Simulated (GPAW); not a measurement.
**A GW chain in GPAW: AlCl3**

Wanted: ground state, empty states, screening and self-energy for AlCl3.

Main program and level: GPAW 26.7.0; LDA and many-body steps on it, plane waves.

This is a report of a sequence of runs, with most program output left out.

## 1. The structure

The cell holds 8 atoms: 2 Al and 6 Cl. Cell: a = 5.910 Å, b = 5.910 Å, c = 13.600 Å, α = 90.0°, β = 90.0°, γ = 120.0°. It derives from AlCl3. Vacuum lies along c.

Structure file:

```
Al Cl
1.0
     5.90995    0.00000    0.00000
    -2.95093    5.12050    0.00000
     0.00000    0.00000   13.60000
Al Cl
2 6
Direct
  0.50825 0.84065 0.50000
  0.84065 0.50825 0.50000
  0.81714 0.17452 0.40349
  0.17437 0.53175 0.59651
  0.53175 0.17437 0.59651
  0.17452 0.81714 0.40349
  0.81547 0.81547 0.59716
  0.53342 0.53342 0.40284
```

## 2. Ground state

This step: GPAW 26.7.0; DFT, LDA, plane waves, PAW.

The ground-state density comes first.

run.py reads:

```python
import json
import numpy as np
from gpaw.mpi import world
from ase import Atoms
from gpaw import GPAW, PW, FermiDirac

atoms = Atoms(['Al', 'Al', 'Cl', 'Cl', 'Cl', 'Cl', 'Cl', 'Cl'],
    cell=[[5.9099524533, 0.0000000000, 0.0000000000],
      [-2.9509272939, 5.1205044777, 0.0000000000],
      [0.0000000000, 0.0000000000, 13.6000000000]],
    scaled_positions=[[0.5082452008, 0.8406452008, 0.5000000000],
      [0.8406452008, 0.5082452008, 0.5000000000],
      [0.8171399197, 0.1745199197, 0.4034888933],
      [0.1743704820, 0.5317504820, 0.5965111067],
      [0.5317504820, 0.1743704820, 0.5965111067],
      [0.1745199197, 0.8171399197, 0.4034888933],
      [0.8154721498, 0.8154721498, 0.5971550865],
      [0.5334182519, 0.5334182519, 0.4028449135]],
    pbc=(True, True, False))
calc = GPAW(mode=PW(450),
    xc='LDA',
    kpts={'size': (6, 6, 1), 'gamma': True},
    occupations=FermiDirac(0.001),
    nbands=-10,
    convergence={'density': 1e-6, 'bands': -3},
    maxiter=100,
    txt='gs.txt')
atoms.calc = calc
res = {'energy': atoms.get_potential_energy(), 'forces': atoms.get_forces(), 'stress': atoms.get_stress()}
kpts = calc.get_ibz_k_points()
res['kpts'] = kpts
res['eigenvalues'] = [calc.get_eigenvalues(kpt=k) for k in range(len(kpts))]
res['n_electrons'] = calc.get_number_of_electrons()
calc.write('gs.gpw')

if world.rank == 0:
    with open('result.json', 'w') as f:
        json.dump(res, f, default=lambda x: x.tolist())
```

On the command line:

```sh
> mpirun -n 8 gpaw python run.py
```

Elapsed: 30 s, on 8 MPI ranks of Arm Neoverse V2, shared host; peak memory 2.1 GiB; 4 min of CPU time.

Numbers from this step:

| Property | Result |
| --- | --- |
| total energy | -34.06 eV |
| gap | 5.452 eV |
| k of the valence top | 0.5, 0.5, 0 |
| k of the conduction bottom | 0.5, 0, 0 |
| least direct gap | 5.461 eV |

The gap is indirect, with the least direct gap 0.009 eV higher.

## 3. Bands along the symmetry lines

Levels along a band path, at the cheap level, show where the edges lie and whether the meshes to come will hold them.

run.py reads:

```python
import json
import numpy as np
from gpaw.mpi import world
from gpaw import GPAW

path = [[0.000000, 0.000000, 0.000000],
    [0.062500, 0.000000, 0.000000],
    [0.125000, 0.000000, 0.000000],
    [0.187500, 0.000000, 0.000000],
    [0.250000, 0.000000, 0.000000],
    [0.312500, 0.000000, 0.000000],
    [0.375000, 0.000000, 0.000000],
    [0.437500, 0.000000, 0.000000],
    [0.500000, 0.000000, 0.000000],
    [0.479167, 0.041667, 0.000000],
    [0.458333, 0.083333, 0.000000],
    [0.437500, 0.125000, 0.000000],
    [0.416667, 0.166667, 0.000000],
    [0.395833, 0.208333, 0.000000],
    [0.375000, 0.250000, 0.000000],
    [0.354167, 0.291667, 0.000000],
    [0.333333, 0.333333, 0.000000],
    [0.291667, 0.291667, 0.000000],
    [0.250000, 0.250000, 0.000000],
    [0.208333, 0.208333, 0.000000],
    [0.166667, 0.166667, 0.000000],
    [0.125000, 0.125000, 0.000000],
    [0.083333, 0.083333, 0.000000],
    [0.041667, 0.041667, 0.000000],
    [0.000000, 0.000000, 0.000000]]
calc = GPAW('gs.gpw').fixed_density(kpts=path,
    symmetry='off',
    nbands=34,
    convergence={'bands': 30},
    txt='bands.txt')
res = {}
kpts = calc.get_ibz_k_points()
res['kpts'] = kpts
res['eigenvalues'] = [calc.get_eigenvalues(kpt=k) for k in range(len(kpts))]
res['n_electrons'] = calc.get_number_of_electrons()

if world.rank == 0:
    with open('result.json', 'w') as f:
        json.dump(res, f, default=lambda x: x.tolist())
```

On the command line:

```sh
> mpirun -n 8 gpaw python run.py
```

It took 45 s on 8 MPI ranks; peak memory 2 GiB.

Numbers from this step:

```
gap                        : 5.463 eV
k of the valence top       : 0.5, 0, 0
k of the conduction bottom : 0.5, 0, 0
least direct gap           : 5.463 eV
```

The gap is 5.463 eV, +0.011 eV from the run before at this level.

The electronic bands at the labelled points (eV, zero at the top of the highest filled band):

| point | band 21 | band 22 | band 23 | band 24 | band 25 | band 26 | band 27 | band 28 |
| --- | --- | --- | --- | --- | --- | --- | --- | --- |
| Γ | -0.17 | -0.15 | -0.05 | -0.05 | 5.56 | 5.66 | 7.08 | 7.64 |
| halfway | -0.48 | -0.23 | -0.19 | -0.10 | 5.64 | 6.02 | 7.49 | 7.67 |
| M | -0.57 | -0.45 | -0.23 | 0.00 | 5.46 | 6.15 | 7.75 | 7.84 |
| halfway | -0.57 | -0.32 | -0.21 | -0.02 | 5.51 | 5.90 | 7.59 | 7.64 |
| K | -0.58 | -0.28 | -0.10 | -0.08 | 5.62 | 5.62 | 7.47 | 7.48 |
| halfway | -0.43 | -0.37 | -0.19 | -0.05 | 5.67 | 5.99 | 7.36 | 7.94 |
| Γ | -0.17 | -0.15 | -0.05 | -0.05 | 5.56 | 5.66 | 7.08 | 7.64 |

## 4. Empty states on the mesh, 3×3×1 mesh, 444 bands

The sums over transitions need many empty states on a uniform mesh; this step solves for them.

run.py reads:

```python
import json
import numpy as np
from gpaw.mpi import world
from gpaw import GPAW

calc = GPAW('gs.gpw').fixed_density(kpts={'size': (3, 3, 1), 'gamma': True},
    nbands=518,
    convergence={'bands': 444},
    update_fermi_level=True,
    txt='nscf.txt')
calc.write('full.gpw', mode='all')
res = {}
kpts = calc.get_ibz_k_points()
res['kpts'] = kpts
res['eigenvalues'] = [calc.get_eigenvalues(kpt=k) for k in range(len(kpts))]
res['n_electrons'] = calc.get_number_of_electrons()

if world.rank == 0:
    with open('result.json', 'w') as f:
        json.dump(res, f, default=lambda x: x.tolist())
```

On the command line:

```sh
> mpirun -n 8 gpaw python run.py
```

Wall time 2.1 min (8 MPI ranks); peak memory 3 GiB.

This step gave:

```yaml
gap: 5.610 eV
k_of_the_valence_top: 0, 0, 0
k_of_the_conduction_bottom: 0, 0, 0
least_direct_gap: 5.610 eV
k_points_computed: 4
lowest_point_of_the_top_converged_band_above_the_valence_top: 60.4515 eV
```

On this mesh the gap is 5.610 eV. The earlier step found 5.452 eV, so this mesh misses an edge.

## 5. Screening and self-energy, 3×3×1 mesh, 201 bands, screening to 36 eV

Now the one-shot GW correction: screening in the RPA, then the self-energy of the levels asked for.

This step: G0W0 on LDA, plane waves, PAW.

run.py reads:

```python
import json
import numpy as np
from gpaw.mpi import world
from gpaw.response.g0w0 import G0W0

gw = G0W0('full.gpw',
    filename='gw',
    kpts=[0],
    bands=(22, 26),
    ecut=36,
    nbands=201,
    truncation='2D',
    integrate_gamma='sphere',
    q0_correction=True,
    frequencies={'type': 'nonlinear', 'domega0': 0.15, 'omega2': 15.0},
    eta=0.1,
    nblocksmax=True)
gw.calculate()
res = {mode: {k: v for k, v in r.items() if k != 'sigma_eskwn'}
       for mode, r in gw.all_results.items()}

if world.rank == 0:
    with open('result.json', 'w') as f:
        json.dump(res, f, default=lambda x: x.tolist())
```

On the command line:

```sh
> mpirun -n 8 gpaw python run.py
```

Wall time 29 s (8 MPI ranks); peak memory 3.4 GiB; 3.8 min of CPU time.

Numbers from this step:

```
G0W0 gap on the points computed              : 8.993 eV
least direct G0W0 gap on the computed points : 8.993 eV
Z at the valence top                         : 0.8218
Z at the conduction bottom                   : 0.8594
starting gap on the mesh                     : 5.610 eV
k of the valence top                         : 0, 0, 0
k of the conduction bottom                   : 0, 0, 0
```

The gap on the mesh goes from 5.61 eV to 8.99 eV, a correction of +3.38 eV. The start differs from the 5.45 eV found before because the two sample other k points.

Limits: finite bands, cutoff and mesh. v1 is the top filled band, c1 the lowest empty one. The levels before and after the correction (eV, zero at the valence-band top of each column):

|  | conduction bottom | valence top |
| --- | --- | --- |
| Kohn-Sham | 5.61 | 0.00 |
| G0W0 | 8.99 | 0.00 |

|  | level | energy (eV) |
| --- | --- | --- |
| Kohn-Sham | Γ v2 | -0.005 |
| Kohn-Sham | Γ v1 | 0.000 |
| Kohn-Sham | Γ c1 | 5.610 |
| Kohn-Sham | Γ c2 | 5.702 |
| G0W0 | Γ v2 | -0.004 |
| G0W0 | Γ v1 | 0.000 |
| G0W0 | Γ c1 | 9.307 |
| G0W0 | Γ c2 | 8.993 |

## 6. Where the time went

Times are wall times on 8 MPI ranks of Arm Neoverse V2, shared host, good to a factor of about two.

| step | time | share | memory (GiB) |
| --- | --- | --- | --- |
| ground state | 30 s | 13 % | 2.1 |
| bands along the symmetry lines | 45 s | 19 % | 2 |
| empty states on the mesh | 2.1 min | 55 % | 3.0 |
| screening and self-energy | 29 s | 12 % | 3.4 |

## 7. Outcome

```
LDA gap                              : 5.45 eV, indirect (only 9 meV under the direct gap)
G0W0 gap on the mesh                 : 8.99 eV
G0W0 gap over the zone (rigid shift) : 8.84 eV
GW settings                          : 3×3×1 mesh, 201 bands, screening to 36 eV, full frequency, Hilbert transform
known limits                         : not at the basis limit
```

In words: G0W0 moves the gap on the mesh from 5.61 eV to 8.99 eV (+3.38 eV), with Z of 0.82 and 0.86 at the edges. The mesh misses the band edges by 0.16 eV in all; a rigid shift gives 8.84 eV for the zone. Only 1 of the mesh's irreducible points was corrected, so a valley elsewhere could overtake. The dearest step here is «empty states on the mesh». Bands and cutoff are finite, so the gap is not at the basis limit. The miss can reach some tenths of an eV and take either sign; the mesh is an error of its own. These stock PAW sets were not made for GW. In the G0W0 run levels were corrected at 1 k point alone, so a gap called «on the mesh» is the least over those, and an edge elsewhere would be missed. A denser mesh or path gives a starting gap of 5.45 eV: the GW mesh misses a band edge, so its gaps are not the fundamental one. Mesh or cutoff lie under what a gap needs, so these runs test behaviour and cost; their gaps are not to be quoted.

[Paths, hosts, dates, memory and timing lines, banners, echoed tables and standing remarks are left out of the program output.]

[Logs are printed without paths, hosts, clocks, repeated set-up lines and the standing remarks that a program may print on its own settings, such as how far it seeks lower states.]

[Runs of the session that timed out or met a known fault of the program may be left out.]

[Hosts, paths, dates, database ids (printed as entryN), source tags and the programs' standing remarks are cut or masked in the printed files.]
